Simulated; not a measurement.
# Simulated XPS, UPS and emission spectra of CsSnBr3, part 2 of 3

What would valence photoemission of CsSnBr3 look like, and what sets its shape?

DFT, PBE, plane-wave PAW, default files, scalar-relativistic (the session's first sound run).

So far. Step 2 (Self-consistent run, DOS and bands): At this level the gap is 0.50 eV on the path.

### 3. With spin–orbit coupling

This step: DFT, PBE, plane-wave PAW, default files, with spin-orbit coupling.

Spin–orbit coupling splits and shifts levels of heavy atoms, so the bands are solved again with spinors.

Input file input.yaml:

```yaml
crystal:
  lattice:
    - [5.83900561, 0.0, 0.0]
    - [0.0, 5.83900561, 0.0]
    - [0.0, 0.0, 5.83900561]
  atoms:
    - { symbol: Cs, position: [0.0, 0.0, 0.0] }
    - { symbol: Sn, position: [0.5, 0.5, 0.5] }
    - { symbol: Br, position: [0.0, 0.5, 0.5] }
    - { symbol: Br, position: [0.5, 0.5, 0.0] }
    - { symbol: Br, position: [0.5, 0.0, 0.5] }
kpoints:
  mp_grid: { grid: [4, 4, 4] }
  band_path:
    path:
      - [[0.0, 0.0, 0.0], [0.0, 0.5, 0.0], [0.5, 0.5, 0.0], [0.0, 0.0, 0.0], [0.5, 0.5, 0.5], [0.0, 0.5, 0.0]]
      - [[0.5, 0.5, 0.5], [0.5, 0.5, 0.0]]
    npoints: 15
scf:
  occupations: { method: fermi_dirac, width: 0.02 }
  n_extra_bands: 28
hamiltonian:
  xc: pbe
  pseudopotentials: { kind: paw_fr }
output:
  forces: true
  stress: true
  dos:
    projected: true
    de: 0.05
    e_range: [-36, 12]
    nscf_kmesh: { grid: [8, 8, 8] }
    method: { smearing: { sigma: 0.08, scheme: gaussian } }
  fatbands: true
magnetization:
  noncollinear: true
  spin_orbit: true
```

The run is started by

```console
> dft run input.yaml --threads 2 --pin off --max-ram 4096MiB --backend cpu --events-out ev --progress --plain --runs-dir out
```

The job ended after 4.5 min (2 threads of Arm Neoverse V2, shared host; peak memory 1.5 GiB).

Numbers from this step:

| Quantity | Value |
| --- | --- |
| free energy | -20058.1366 eV |
| energy at zero smearing | -20058.1365 eV |
| Fermi energy | 4.632 eV |
| gap by band count | 0.1399 eV |
| pressure | 0.7587 GPa |
| DOS at the Fermi level | 0.027 states/eV/cell |

Electronic bands along the path, in eV, zero at the Fermi level; v1 is the highest filled band, c1 the lowest empty one:

```csv
point,v4,v3,v2,v1,c1,c2,c3,c4
Γ,-2.80,-2.80,-2.80,-2.80,2.15,2.15,3.19,3.19
0.47 of the way,-2.87,-2.87,-2.77,-2.77,2.67,2.67,3.23,3.23
X,-2.95,-2.95,-2.05,-2.05,1.37,1.37,3.58,3.58
0.53 of the way,-2.77,-2.77,-1.75,-1.75,1.11,1.11,2.55,2.55
M,-2.59,-2.59,-1.04,-1.04,0.73,0.73,1.12,1.12
0.47 of the way,-2.79,-2.79,-2.50,-2.50,2.48,2.48,2.81,2.81
Γ,-2.80,-2.80,-2.80,-2.80,2.15,2.15,3.19,3.19
0.47 of the way,-2.76,-2.76,-2.58,-2.58,2.53,2.53,2.84,2.84
R,-2.49,-2.49,-0.07,-0.07,0.07,0.07,0.56,0.56
0.47 of the way,-2.70,-2.70,-1.53,-1.53,0.84,0.84,2.13,2.13
X,-2.95,-2.95,-2.05,-2.05,1.37,1.37,3.58,3.58
jump to R,-2.49,-2.49,-0.07,-0.07,0.07,0.07,0.56,0.56
0.47 of the way,-2.56,-2.56,-0.84,-0.84,0.46,0.46,0.82,0.82
M,-2.59,-2.59,-1.04,-1.04,0.73,0.73,1.12,1.12
```

Of the projections kept (Cs s, Cs p, Sn s, Sn p, Br s, Br p, not projected), the largest for each band there; the rest of the weight can lie on other orbitals:

```csv
point,v4,v3,v2,v1,c1,c2,c3,c4
Γ,Br p 0.99,Br p 0.99,Br p 0.99,Br p 0.99,Cs s 0.80,Cs s 0.80,not projected 1.00,not projected 1.00
X,Br p 0.99,Br p 0.99,Br p 0.74,Br p 0.74,Sn p 0.80,Sn p 0.80,Cs s 0.72,Cs s 0.72
M,Br p 0.99,Br p 0.99,Br p 0.65,Br p 0.65,Sn p 0.78,Sn p 0.78,Sn p 0.76,Sn p 0.76
Γ,Br p 0.99,Br p 0.99,Br p 0.99,Br p 0.99,Cs s 0.80,Cs s 0.80,not projected 1.00,not projected 1.00
R,Br p 1.00,Br p 1.00,Br p 0.61,Br p 0.61,Sn p 0.87,Sn p 0.87,Sn p 0.85,Sn p 0.85
X,Br p 0.99,Br p 0.99,Br p 0.74,Br p 0.74,Sn p 0.80,Sn p 0.80,Cs s 0.72,Cs s 0.72
```

Side by side:

```csv
quantity,this run,base run,difference
DOS at the Fermi level (states/eV/cell),0.027,0,0.027
```

On this path the gap is direct, 0.14 eV, with the valence top at R and the conduction bottom at R.

### 4. With LDA

This step: DFT, LDA, plane-wave PAW, default files, scalar-relativistic.

The run is repeated with LDA on the same cell, to see how much the levels hang on the functional.

Changes to input.yaml since step 3:

```diff
@@ -20,6 +20,6 @@
   occupations: { method: fermi_dirac, width: 0.02 }
-  n_extra_bands: 28
+  n_extra_bands: 14
 hamiltonian:
-  xc: pbe
-  pseudopotentials: { kind: paw_fr }
+  xc: lda
+  pseudopotentials: { kind: paw }
 output:
@@ -32,6 +32,2 @@
     nscf_kmesh: { grid: [8, 8, 8] }
-    method: { smearing: { sigma: 0.08, scheme: gaussian } }
   fatbands: true
-magnetization:
-  noncollinear: true
-  spin_orbit: true
```

Run time: 16 s. Hardware: 2 threads; peak memory 0.58 GiB.

Numbers from this step:

- free energy: -19471.7714 eV
- Fermi energy: 4.333 eV
- gap by band count: 0.4294 eV
- pressure: -1.743 GPa
- share of occupied states in no projected shell: 0.0032 of the occupied states in the window
- DOS at the Fermi level: 0 states/eV/cell
- gap on the path: 0.4290 eV

The electronic bands at the labelled points (eV, zero at the Fermi level; v1 is the highest filled band, c1 the lowest empty one):

```csv
point,v4,v3,v2,v1,c1,c2,c3,c4
Γ,-3.08,-2.95,-2.95,-2.95,1.78,2.94,2.94,3.65
0.47 of the way,-3.15,-3.01,-3.01,-2.90,2.32,3.11,3.31,3.36
X,-3.23,-3.07,-3.07,-2.14,1.24,3.29,3.89,4.02
0.53 of the way,-3.22,-3.14,-2.79,-1.84,0.98,2.40,3.80,3.81
M,-3.35,-3.35,-2.58,-1.15,0.78,0.78,3.68,4.09
0.47 of the way,-3.15,-3.09,-2.82,-2.61,2.43,2.56,3.10,3.75
Γ,-3.08,-2.95,-2.95,-2.95,1.78,2.94,2.94,3.65
0.47 of the way,-2.88,-2.88,-2.87,-2.73,2.56,2.56,2.65,3.33
R,-2.57,-2.57,-2.57,-0.20,0.23,0.23,0.23,3.32
0.47 of the way,-2.91,-2.85,-2.73,-1.65,0.71,2.00,2.27,3.67
X,-3.23,-3.07,-3.07,-2.14,1.24,3.29,3.89,4.02
jump to R,-2.57,-2.57,-2.57,-0.20,0.23,0.23,0.23,3.32
0.47 of the way,-2.83,-2.83,-2.58,-0.95,0.48,0.48,1.99,3.71
M,-3.35,-3.35,-2.58,-1.15,0.78,0.78,3.68,4.09
```

Of the projections kept (Cs s, Cs p, Sn s, Sn p, Br s, Br p, not projected), the largest for each band there; the rest of the weight can lie on other orbitals:

```csv
point,v4,v3,v2,v1,c1,c2,c3,c4
Γ,Br p 1.00,Br p 0.99,Br p 0.99,Br p 0.99,Cs s 0.80,not projected 1.00,not projected 1.00,not projected 1.00
X,Br p 0.99,Br p 0.99,Br p 0.99,Br p 0.75,Sn p 0.80,Cs s 0.73,not projected 1.00,not projected 0.99
M,Br p 0.98,Br p 0.98,Br p 1.00,Br p 0.66,Sn p 0.77,Sn p 0.77,Sn p 0.64,not projected 1.00
Γ,Br p 1.00,Br p 0.99,Br p 0.99,Br p 0.99,Cs s 0.80,not projected 1.00,not projected 1.00,not projected 1.00
R,Br p 1.00,Br p 1.00,Br p 1.00,Br p 0.62,Sn p 0.86,Sn p 0.86,Sn p 0.86,Cs s 0.83
X,Br p 0.99,Br p 0.99,Br p 0.99,Br p 0.75,Sn p 0.80,Cs s 0.73,not projected 1.00,not projected 0.99
```

The DOS has structure finer than the step of the table below, so its rows give means over 1 eV, whole bins alone (the curve runs from -23.8 to 6.38 eV). Peaks (eV: height): total -22.2: 100, -15.3: 17.8, -9.0: 33.2, -3.0: 17.6; Br 4p -3.9: 8.81, -3.0: 17.2; Cs 5p -9.0: 32.9; Sn 5p -15.4: 1.62, 1.2: 1.61, 3.6: 1.71, 3.8: 1.85; Sn 5s -15.6: 0.419, -8.3: 1.20, -2.1: 0.373.

* holds the states left over by the projection beside any projected weight of its own. DOS against E, zero at the Fermi level; means over each step; 7 of 10 lines; values in states/eV/cell:

```csv
E (eV),total,Br 4p,Cs 5p,Sn 5p,Sn 5s,Br 4s,Cs 6p*
-23,0,0,0,0,0,0,0
-22,12.0,0.0126,0,0.00291,6.4e-5,0.00802,0
-21,0,0,0,0,0,0,0
-20,0,0,0,0,0,0,0
-19,0,0,0,0,0,0,0
-18,0,0,0,0,0,0,0
-17,0,0,0,0,0,0,0
-16,1.75,0.00533,0.00155,0.0710,0.0737,1.52,0
-15,4.25,0.00252,0.00106,0.255,0.0165,3.94,0
-14,0,0,0,0,0,0,0
-13,0,0,0,0,0,0,0
-12,0,0,0,0,0,0,0
-11,0,0,0,0,0,0,0
-10,0,0,0,0,0,0,0
-9,6.31,0.157,5.93,0.0115,0.192,0.0119,0.00168
-8,1.48,0.441,5.1e-4,0.0265,0.948,0.0609,0.00430
-7,0.207,0.0418,0,0.00635,0.145,0.0129,0.00102
-6,0,0,0,0,0,0,0
-5,2.68,1.89,0,0.721,0.0263,0.0206,0.0184
-4,4.68,4.04,0,0.325,0.0569,0.0554,0.0610
-3,9.13,8.85,0,0.0914,0.0743,0.0121,0.0913
-2,1.21,0.763,0,0.116,0.290,0.0183,0.0155
-1,0.290,0.156,0,0.0396,0.0831,0.00638,0.00439
0,0.0717,0.00343,0,0.0580,6.1e-4,0.00712,0.00244
1,1.58,0.191,0,1.18,0.0142,0.124,0.0668
2,1.63,0.292,0,0.904,0.0340,0.101,0.0923
3,2.58,0.380,0,0.878,0.0193,0.0624,0.719
4,6.94,0.478,0,0.900,0.0111,0.0173,4.86
5,5.89,0.129,0,0.185,0.00283,0.00454,5.42
```

Maxima picked by a test of local sharpness, so broad peaks and shoulders can be missing; peaks within 0.45 eV of a curve's cut are left out. Valence peaks, by row:

```csv
photon energy (eV),binding energy (eV),height (% of the maximum within 13 eV),main shell,its share (%)
21.2,5.05,23.03,Br 4p,92.88
21.2,3.05,100,Br 4p,99.77
100,22.2,484.2,Sn 4d,95.03
100,15.4,110.8,Br 4s,96.41
100,9.05,94.14,Cs 5p,95.92
100,5.05,25.29,Br 4p,83.34
100,3.05,100,Br 4p,98.18
1487,22.2,317.1,Sn 4d,94.14
1487,15.4,69.14,Br 4s,95.38
1487,9.05,100,Cs 5p,96.99
1487,5.05,24.52,Br 4p,82.92
1487,3.05,96.13,Br 4p,98.53
5950,22.25,105.4,Sn 4d,73.54
5950,15.4,80.12,Br 4s,97.06
5950,9.05,100,Cs 5p,97.42
5950,5.05,14.76,Br 4p,73.9
5950,3.05,52.25,Br 4p,97.26
8048,22.25,88.11,Sn 4d,63.46
8048,15.4,86.73,Br 4s,97.3
8048,9.05,100,Cs 5p,97.32
8048,5.05,13.28,Br 4p,71.21
8048,3.9,23.43,Br 4p,86.09
8048,3.05,45.55,Br 4p,96.68
```

Spectra as before, but with a recipe of its own (widths, and in some runs the light), which changes peak heights and what is resolved: Gaussian 0.3 eV, Lorentzian 0.05 eV plus 0.03 times the binding energy, unpolarised light, analyser at 54.7°, Fermi edge at 300 K; some photon energies differ too.

The two runs compared:

```csv
quantity,this run,base run,difference
gap on the path (eV),0.42900,0.497,-0.0680
```

The two runs differ clearly in the gap on the path: 0.429 eV against 0.497 eV.

At this level the gap is 0.43 eV on the path.

### 5. A coarser DOS mesh

This step: DFT, PBE, plane-wave PAW, default files, scalar-relativistic.

A coarser mesh is cheaper; this run shows what it does to the DOS. The DOS is also smeared by Gaussians here, in place of tetrahedra.

input.yaml, the sections that differ from step 4:

```yaml
kpoints:
  mp_grid: { grid: [4, 4, 4] }
hamiltonian:
  xc: pbe
  pseudopotentials: { kind: paw }
output:
  forces: true
  stress: true
  dos:
    projected: true
    de: 0.05
    e_range: [-36, 12]
    nscf_kmesh: { grid: [2, 2, 2] }
    method: { smearing: { sigma: 0.1, scheme: gaussian } }
# crystal, scf: as in step 4
```

Wall time 2.7 s (2 threads); peak memory 0.45 GiB; 5.1 s of CPU time.

This step gave:

```yaml
free_energy: -20050.6756 eV
fermi_energy: 4.780 eV
gap_by_band_count: 0.4967 eV
pressure: 0.7676 GPa
share_of_occupied_states_in_no_projected_shell: 0.0029 of the occupied states in the window
dos_at_the_fermi_level: 0.0509 states/eV/cell
```

Side by side:

```csv
quantity,this run,base run,difference
DOS at the Fermi level (states/eV/cell),0.0509,0,0.0509
```

### 6. Another volume

A changed volume shows how band widths and levels follow the bond length.

The cell differs from the one that the last finished run ended in (a 5.839 → 5.916 Å, b 5.839 → 5.916 Å, c 5.839 → 5.916 Å).

Changes to input.yaml since step 5:

```diff
@@ -2,5 +2,5 @@
   lattice:
-    - [5.83900561, 0.0, 0.0]
-    - [0.0, 5.83900561, 0.0]
-    - [0.0, 0.0, 5.83900561]
+    - [5.9158434427, 0.0, 0.0]
+    - [0.0, 5.9158434427, 0.0]
+    - [0.0, 0.0, 5.9158434427]
   atoms:
@@ -13,2 +13,7 @@
   mp_grid: { grid: [4, 4, 4] }
+  band_path:
+    path:
+      - [[0.0, 0.0, 0.0], [0.0, 0.5, 0.0], [0.5, 0.5, 0.0], [0.0, 0.0, 0.0], [0.5, 0.5, 0.5], [0.0, 0.5, 0.0]]
+      - [[0.5, 0.5, 0.5], [0.5, 0.5, 0.0]]
+    npoints: 15
 scf:
@@ -26,3 +31,3 @@
     e_range: [-36, 12]
-    nscf_kmesh: { grid: [2, 2, 2] }
-    method: { smearing: { sigma: 0.1, scheme: gaussian } }
+    nscf_kmesh: { grid: [8, 8, 8] }
+  fatbands: true
```

Wall time 17 s (2 threads); peak memory 0.6 GiB; 33 s of CPU time.

Numbers from this step:

* free energy: -20050.6926 eV
* Fermi energy: 4.288 eV
* gap by band count: 0.6928 eV
* pressure: -0.05464 GPa
* share of occupied states in no projected shell: 0.0028 of the occupied states in the window
* DOS at the Fermi level: 0 states/eV/cell
* gap on the path: 0.692 eV

The electronic bands at the labelled points (eV, zero at the Fermi level; v1 is the highest filled band, c1 the lowest empty one):

```csv
point,v4,v3,v2,v1,c1,c2,c3,c4
Γ,-3.02,-2.90,-2.90,-2.90,2.14,3.25,3.25,3.90
0.53 of the way,-3.08,-2.97,-2.97,-2.80,2.64,2.89,3.66,3.73
X,-3.14,-3.00,-3.00,-2.16,1.27,3.54,4.04,4.04
0.47 of the way,-3.11,-3.06,-2.79,-1.95,1.08,2.69,3.82,3.92
M,-3.25,-3.25,-2.57,-1.23,0.85,0.85,3.65,4.28
0.47 of the way,-3.08,-3.03,-2.78,-2.58,2.41,2.58,3.34,3.87
Γ,-3.02,-2.90,-2.90,-2.90,2.14,3.25,3.25,3.90
0.47 of the way,-2.83,-2.83,-2.82,-2.69,2.56,2.56,2.75,3.49
R,-2.56,-2.56,-2.56,-0.33,0.36,0.36,0.36,3.63
0.47 of the way,-2.85,-2.81,-2.70,-1.67,0.79,2.02,2.29,3.92
X,-3.14,-3.00,-3.00,-2.16,1.27,3.54,4.04,4.04
jump to R,-2.56,-2.56,-2.56,-0.33,0.36,0.36,0.36,3.63
0.53 of the way,-2.84,-2.84,-2.56,-1.08,0.63,0.63,2.31,4.09
M,-3.25,-3.25,-2.57,-1.23,0.85,0.85,3.65,4.28
```

Of the projections kept (Cs s, Cs p, Sn s, Sn p, Br s, Br p, not projected), the largest for each band there; the rest of the weight can lie on other orbitals:

```csv
point,v4,v3,v2,v1,c1,c2,c3,c4
Γ,Br p 1.00,Br p 0.99,Br p 0.99,Br p 0.99,Cs s 0.81,not projected 1.00,not projected 1.00,not projected 1.00
X,Br p 0.99,Br p 0.99,Br p 0.99,Br p 0.75,Sn p 0.81,Cs s 0.74,Sn p 0.66,Sn p 0.66
M,Br p 0.99,Br p 0.99,Br p 1.00,Br p 0.67,Sn p 0.78,Sn p 0.78,Sn p 0.66,not projected 1.00
Γ,Br p 1.00,Br p 0.99,Br p 0.99,Br p 0.99,Cs s 0.81,not projected 1.00,not projected 1.00,not projected 1.00
R,Br p 1.00,Br p 1.00,Br p 1.00,Br p 0.62,Sn p 0.87,Sn p 0.87,Sn p 0.87,Cs s 0.84
X,Br p 0.99,Br p 0.99,Br p 0.99,Br p 0.75,Sn p 0.81,Cs s 0.74,Sn p 0.66,Sn p 0.66
```

Simulated valence spectra by photon energy, shown to 13 eV, since a deeper line would dwarf them at some energies; the 100 % can be that line's tail at the edge; this run's widths, added to any smearing of the DOS itself: Gaussian 0.1 eV, Lorentzian 0.05 eV. Table of intensity by binding energy, zero at the Fermi level; values in % of the maximum within 13 eV:

```csv
binding energy (eV),21.2 eV,60 eV,250 eV,1486.7 eV,8047.8 eV
-1,0.0478,0.0322,0.0292,0.0216,0.0124
0,0.0879,0.0462,0.0510,0.0378,0.0219
1,0.773,0.312,0.496,0.378,0.281
2,6.41,2.33,3.85,2.89,2.01
3,94.1,25.3,45.9,33.4,16.3
4,19.0,5.75,9.80,7.24,3.94
5,20.5,6.15,10.4,7.87,4.29
6,0.186,0.108,0.123,0.0952,0.0634
7,0.445,0.484,0.714,0.573,0.669
8,3.46,2.71,4.31,3.41,3.68
9,-,15.0,15.0,15.0,15.0
10,-,0.271,0.232,0.223,0.217
11,-,0.122,0.0718,0.0632,0.0579
12,-,0.115,0.0539,0.0437,0.0391
```

Maxima picked by a test of local sharpness, so broad peaks and shoulders can be missing; peaks within 0.45 eV of a curve's cut are left out. Valence peaks, by row:

```csv
photon energy (eV),binding energy (eV),height (% of the maximum within 13 eV),main shell,its share (%)
21.2,4.9,23.6,Br 4p,92.85
21.2,3.8,50.04,Br 4p,98.77
21.2,3.35,57.99,Br 4p,99.69
21.2,3,100,Br 4p,99.81
60,22.4,6897,Sn 4d,99.8
60,15.2,40.75,Br 4s,90.68
60,9.15,100,Cs 5p,99.5
60,4.9,7.137,Br 4p,81.14
60,3.8,14.47,Br 4p,90.24
60,3.35,16.04,Br 4p,95.25
60,3,26.88,Br 4p,98.13
250,22.4,1004,Sn 4d,97.07
250,15.2,69.46,Br 4s,97.74
250,9.15,100,Cs 5p,99.2
250,8.05,4.394,Sn 5s,49.33
250,4.9,12.06,Br 4p,88.07
250,3.8,25.17,Br 4p,95.15
250,3.35,28.37,Br 4p,98.74
250,3,48.75,Br 4p,99.23
1487,22.4,632.3,Sn 4d,95.94
1487,15.2,54.08,Br 4s,97.46
1487,9.15,100,Cs 5p,99.4
1487,4.9,9.084,Br 4p,84.93
1487,3.8,18.44,Br 4p,94.37
1487,3,35.47,Br 4p,99.09
8048,22.4,158.7,Sn 4d,74.61
8048,15.2,65.77,Br 4s,98.36
8048,9.15,100,Cs 5p,99.61
8048,4.9,4.966,Br 4p,75.09
8048,3.8,9.537,Br 4p,88.19
8048,3,17.34,Br 4p,97.95
```

Spectra as before, but with a recipe of its own (widths, and in some runs the light), which changes peak heights and what is resolved: Gaussian 0.1 eV, Lorentzian 0.05 eV plus 0 times the binding energy, unpolarised light, analyser at 45°, Fermi edge at 300 K; some photon energies differ too.

Side by side:

```csv
quantity,this run,base run,difference
gap on the path (eV),0.692,0.497,0.195
```

One result that differs is the gap on the path, 0.692 eV against 0.497 eV.

[end of part 2 of 3]

[Logs are printed without paths, hosts, clocks, repeated set-up lines and the standing remarks that a program may print on its own settings, such as how far it seeks lower states.]

[Hosts, paths, dates, database ids (printed as entryN), source tags and the programs' standing remarks are cut or masked in the printed files.]

[Maps of the electrostatic potential energy from the program leave out the sawtooth potential of an applied field or a dipole correction, so their vacuum need not be flat; work functions include it.]

[Peak lists hold at most the 14 tallest peaks of each spectrum; further lines can be left out.]
